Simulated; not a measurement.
# Se_C (+1) in a 54-atom cell of SiC (F-43m), part 2 of 2

How does the lattice of SiC (F-43m) respond to Se_C at charge +1, and which states lie at the filling edge? The model is a cell of 54 host atoms with 1 C taken out and 1 Se put in.

Plane-wave PAW DFT, r2SCAN; relaxation and single points of a defect supercell at fixed charge in a uniform background.

So far: The starting structure; Relaxation, r2SCAN.

### 3. Single point on the relaxed structure

Level of this step: plane-wave PAW DFT, r2SCAN; single point of a charged defect supercell on the structure relaxed with r2SCAN; PAW set soft_1.

This run also reports how far each state near the gap is spread, and the spin density at the nuclei.

qp1_M1.point/input.yaml

```yaml
crystal:
  checkpoint: "../qp1_M1.relax.run"
  host: checkpoint
total_charge: 1
basis:
  ecutwfc: 500
  xc_grid: 2
hamiltonian:
  xc: r2scan
  pseudopotentials: { kind: paw, paw: { folder: soft_1 } }
kpoints:
  mp_grid: { grid: [2, 2, 2], shift: [0.5, 0.5, 0.5] }
magnetization:
  spin_polarized: true
  initial_magnetization: 1
  spin_locking: { lock_magnetization: hard }
scf:
  occupations: { method: fixed }
  max_iter: 60
output:
  forces: true
  eigenvalues: true
  charged_corrections:
    epsilon: 7.06
    static_epsilon: 10.43
    defect_position: [0.416667, 0.416667, 0.416667]
  eigenstates: { localisation: true }
  populations: true
  efg: {}
checkpoint:
  read: "../qp1_M1.relax.run"
  write: "../qp1_M1.point.run"
  compress: false
  write_wavefunctions: false
  write_every: 100000
```

Started as:

```
dft run input.yaml --threads 4 --pin off --max-ram 7536MiB --backend cpu --events-out ev --progress --plain --runs-dir out
```

Numbers of over 12 decimals in the logs are rounded to 6 here.

Output:

```text
[...]
crystal.checkpoint: the structure is that of <dir>, a `relax` run, at its step 7: its result, under r2scan at a charge of 1 e; 54 atoms read, 0 with a starting moment; crystal.structure_sha256 for this input is
[...]
Crystal: 54 atoms, lattice volume = 558.142 Å³
Basis set: ecut = 500 eV, 14163 PW (Γ), exchange–correlation on 144×144×144 points (8 copies of the dense FFT grid, shifted against one another)
Bands: 168, of which v1, the nominal top of the filled ones, is band 114 counted from 1 (113 counted from 0)
Symmetry: 1 space group operations
[...]
k-points: 4 of 8 (time reversal used)
[...]
Stability of the state it starts from, as read at its close in the collinear treatment: not read, because the mixer in use, unlike msr1, does not test its closes by its own steps (another_mixer); its run was given moments
Starting moments: Σ|m| = 1 μB on 54 of 54 sites; this step starts from the density that it was given
[...]
SCF iter   1: F=—  HF=-29299.446386 eV  |F-HF|=—  |Δ(HF+E_count)|=         —  Δρ=6.97e-7 (↑6.97e-7 ↓6.68e-7)  dr2=6.76e-9  dr2_τ=2.31e-11  dr2_m=1.08e-11  M=1.000 μB ∫|m|=1.064 μB  β_m=1.20  ethr=9.43e-12  ⟨swp⟩=3.4  Hψ=3172  notcnv=0
[...]
SCF iter   2: F=-29299.446386 eV  HF=-29299.446386 eV  |F-HF|=2.36e-9  |Δ(HF+E_count)|=   1.87e-9  Δρ=5.30e-7 (↑5.30e-7 ↓5.15e-7)  dr2=4.09e-9  dr2_τ=1.29e-11  dr2_m=1.98e-12  M=1.000 μB ∫|m|=1.064 μB  ethr=2.98e-12  ⟨swp⟩=2.1  Hψ=2238  notcnv=0
SCF 1 converged in 2 iterations: F = -29299.446386 eV  dr2 = 4.09e-9
[...]
this state was not tested for a lower state beside it, because the mixer in use, unlike msr1, does not test its closes by its own steps (another_mixer; see scf.mixing.algorithm and scf.lower_state_search)
SCF converged after 2 iterations
Magnetization: 1.0000 μB (114.0000 up, 113.0000 down)
Absolute magnetization: 1.0669 μB (∫|ρ↑−ρ↓|, with the PAW one-centre terms)
[...]
Per-site moments (μB) at R_I (Å): [(0.00297326, 0.777221), (0.00539387, 0.777901), (0.00467172, 0.770522), [... 51 left out ...]
Free energy (F): -29299.446386 eV
[...]
Internal energy: -29299.446386 eV  (E = F + TS)
E sigma→0 (E₀):  -29299.446386 eV
Fermi energy:    11.826015 (↑ 11.899338, ↓ 9.576240) eV
[...]
--- Forces (eV/Å), atoms counted from 1 ---
  atom   1  Si     0.00013766    -0.00034745     0.00031289
  atom   2  C     -0.00064536     0.00191997     0.00030315
  [... 24 atoms left out ...]
  atom  27  Si     0.00428014     0.00542916     0.00554110
  atom  28  Se    -0.00083949    -0.00101211     0.00081361
  atom  29  Si    -0.00215999    -0.00099836    -0.00308611
  [... 2 atoms left out ...]
  atom  32  C      0.00230781     0.00289347    -0.00172052
  atom  33  Si    -0.00476675    -0.00009561    -0.00387383
  atom  34  C     -0.00048447    -0.00168283     0.00001165
  [... 5 atoms left out ...]
  atom  40  C      0.00183997    -0.00005544    -0.00098070
  [... 3 atoms left out ...]
  atom  44  C      0.00160518    -0.00049892     0.00049182
  atom  45  Si    -0.00340684    -0.00202672    -0.00154169
  atom  46  C      0.00048435     0.00168740     0.00234072
  [... 8 atoms left out ...]
  max |Σ_I F_I| component: 3.82e-3 eV/Å
--- PAW observables at the nuclei: V_zz in 10²¹ V/m², potentials from the cell's mean, atoms counted from 1 ---
  [... 52 lines on atoms farther from the defect left out ...]
  atom  27  Si V_zz =    +7.335134   η = 0.0002   by run symmetry: allowed
            electrostatic potential = -1361.719995 V   contact ρ = 12851.818315 e/Å³   contact ρ_s (e/Å³): all electrons +0.206584, valence +0.194535
  atom  28  Se V_zz =    +0.286250   η = 0.0262   by run symmetry: allowed
[...]
atom  29  Si V_zz =    +7.271436   η = 0.0125   by run symmetry: allowed
[...]
atom  32  C  V_zz =    +0.622890   η = 0.5392   by run symmetry: allowed
[...]
atom  33  Si V_zz =    +7.272234   η = 0.0125   by run symmetry: allowed
[...]
atom  34  C  V_zz =    +0.618985   η = 0.3477   by run symmetry: allowed
[...]
atom  40  C  V_zz =    +0.620682   η = 0.5408   by run symmetry: allowed
[...]
atom  44  C  V_zz =    +0.620861   η = 0.5405   by run symmetry: allowed
[...]
atom  45  Si V_zz =    +7.272429   η = 0.0125   by run symmetry: allowed
[...]
atom  46  C  V_zz =    +0.616705   η = 0.3480   by run symmetry: allowed
[...]
--- Charged-cell corrections in eV (Makov–Payne, q = +1.000 e, ε = 7.060 of the electrons, 10.430 with the ions) ---
[...]
E_corr1          = +0.357746  (monopole, q²α_M/2εL)
  F Makov-Payne    = n/a  (the rows are of the electrons' constant alone; dft place-levels tells what screens the charge)
[...]
--- Band table (eV; the first three rows and the last of 8) ---
[...]
[... further k-points left out ...]
--- Löwdin populations: 54 sites ---
  site symbol       q [e]    m [muB]
     0     Si      2.9397     0.0157
     1      C      4.9705     0.0123
  [... 24 atoms left out ...]
    26     Si      3.0259     0.0618
    27     Se     15.8326     0.0202
    28     Si      3.0222     0.0534
  [... 2 atoms left out ...]
    31      C      4.9696     0.0021
    32     Si      3.0224     0.0537
    33      C      4.9719     0.0086
  [... 5 atoms left out ...]
    39      C      4.9697     0.0022
  [... 3 atoms left out ...]
    43      C      4.9697     0.0022
    44     Si      3.0222     0.0534
    45      C      4.9720     0.0086
  [... 8 atoms left out ...]
  spilling = 0.010347 (of n_electrons = 227.000000)
```

Run time: 51 s. Hardware: 4 threads of Arm Neoverse V1, shared host; peak memory 2.8 GiB; 3.3 min of CPU time.

From eigenstates.tsv, first k-point; energies on the run's zero. The participation number counts the atoms that a state is spread over, of 54; bands count from 0.

```csv
spin,band,energy (eV),occupation,participation,largest share on,share
down,107,8.838,1.00,36.0,C18,0.07
down,108,8.932,1.00,38.9,C2,0.05
down,109,9.061,1.00,39.7,C32,0.04
down,110,9.061,1.00,39.8,C36,0.05
down,111,9.576,1.00,40.1,C8,0.04
down,112,9.576,1.00,40.1,C20,0.04
down,113,12.148,0.00,39.6,Si27,0.06
down,114,12.437,0.00,43.1,Si33,0.06
down,115,12.437,0.00,43.1,Si45,0.05
down,116,13.133,0.00,44.3,Si27,0.04
down,117,13.207,0.00,42.9,Si33,0.05
up,108,8.913,1.00,38.8,C2,0.05
up,109,9.053,1.00,39.7,C24,0.04
up,110,9.053,1.00,39.7,C36,0.05
up,111,9.567,1.00,40.1,C8,0.04
up,112,9.567,1.00,40.1,C20,0.04
up,113,11.899,1.00,37.2,Si27,0.07
up,114,12.300,0.00,40.8,Si33,0.07
up,115,12.301,0.00,40.9,Si45,0.06
up,116,12.951,0.00,38.0,Si27,0.07
up,117,13.117,0.00,42.4,Si33,0.05
up,118,13.118,0.00,42.4,Si45,0.05
```

Valence electrons by atom (Löwdin), nearest atoms first, with the excess over far atoms of the same element, which can also hold differences between inequivalent host sites (the log counts sites from 0):

```csv
atom,distance from the centre (Å),electrons,excess
Se28,0.01,15.833,-
Si45,2.22,3.022,0.081
Si33,2.23,3.022,0.081
Si29,2.23,3.022,0.081
Si27,2.24,3.026,0.085
C44,3.11,4.970,0.003
C46,3.11,4.972,0.005
C40,3.11,4.970,0.003
```

The atoms' spheres hold 0.18 of the 1 μB, none over 0.02 μB.

Isotropic hyperfine couplings from the contact spin densities (Fermi contact term with core polarisation, no dipolar part), the largest:

```csv
atom,isotope,distance from the centre (Å),contact spin density (e/Å³),A (MHz)
Se28,77Se,0.01,2.60,330.5
Si27,29Si,2.24,0.207,-27.2
C2,13C,5.33,0.156,26.0
C34,13C,3.11,0.153,25.6
C30,13C,3.11,0.153,25.5
C46,13C,3.11,0.153,25.5
C22,13C,3.12,0.135,22.5
C26,13C,3.11,0.135,22.5
C10,13C,3.12,0.135,22.4
C14,13C,4.36,0.123,20.4
```

From the caveats of place-levels on the r2SCAN run of this state at a 2×2×2 shifted mesh, each cut to its opening words:

- charge +1 (1 μB): it parts from the run at its places by a charge that spreads by about 2.5 Å along one vector (1.3 Å or more is wide), by its potential at epsilon 7.06, taken [...]
- charge +1 (1 μB): its alignment with the host at atomic sites is doubtful: the mean over the far sites moves by -0.0851 eV from their farther parts to their nearer, more than [...]
- charge +1 (1 μB): flagged: stability check not made

### 4. Outcome

```yaml
charge: +1
total_moment: 1.00 μB, locked in the input
energy_gained_in_the_first_finished_relaxation_of_this_state_as_set_up: 9.33 eV, from the randomly displaced start
largest_displacement_from_the_ideal_sites: 0.35 Å
neighbours_of_se28: Si 2.23, Si 2.23, Si 2.23, Si 2.23, C 3.11, C 3.11, C 3.11, C 3.11, C 3.11, C 3.11, C 3.11, C 3.11, C 3.11, C 3.12 Å
move_of_se28_off_its_site: 0.01 Å
states_at_the_filling_edge: highest filled above lowest empty
```

What this shows: At charge +1 the cell relaxes by 9.33 eV from its start (a figure that depends in part on that start) in its first finished relaxation; after the last one (r2SCAN) atoms stand up to 0.35 Å from the ideal sites. place-levels (r2SCAN) holds charge +1 at 1 μB, and puts (+2/+1) at 1.39 eV and (+1/0) at 1.79 eV (with band filling) above the valence top, with a gap of 1.71 eV. The energy fell by 9.332 eV from the randomly displaced start; against the sites as typed, Si27 ends farthest off, by 0.35 Å, once the mean shift is taken out. Against a neutral run at the same places, place-levels reads the difference in charge as wide (2.52 Å where it is widest against the cell, wide from 1.31 Å); the carrier so read can be that of either run. Under r2SCAN at a 2×2×2 shifted mesh, the highest filled level lies above the lowest empty one, over k-points or spin channels, which fixed occupations don't describe. Under r2SCAN the spin or a carrier reads as spread out; as far as it is, those hyperfine couplings shrink as the cell grows and aren't those of a centre alone. Limits: r2SCAN makes the gap too small and tends to spread out bound carriers.

[Logs are printed without paths, hosts, clocks, repeated set-up lines and the standing remarks that a program may print on its own settings, such as how far it seeks lower states.]

[Hosts, paths, dates, database ids (printed as entryN), source tags and the programs' standing remarks are cut or masked in the printed files.]

[A defect's name tells the site on which it was built; relaxed atoms can leave that site.]

[For some hosts the program warned that the k-mesh of the response run may be too coarse for force constants and the static dielectric constant; such warnings are not shown here.]
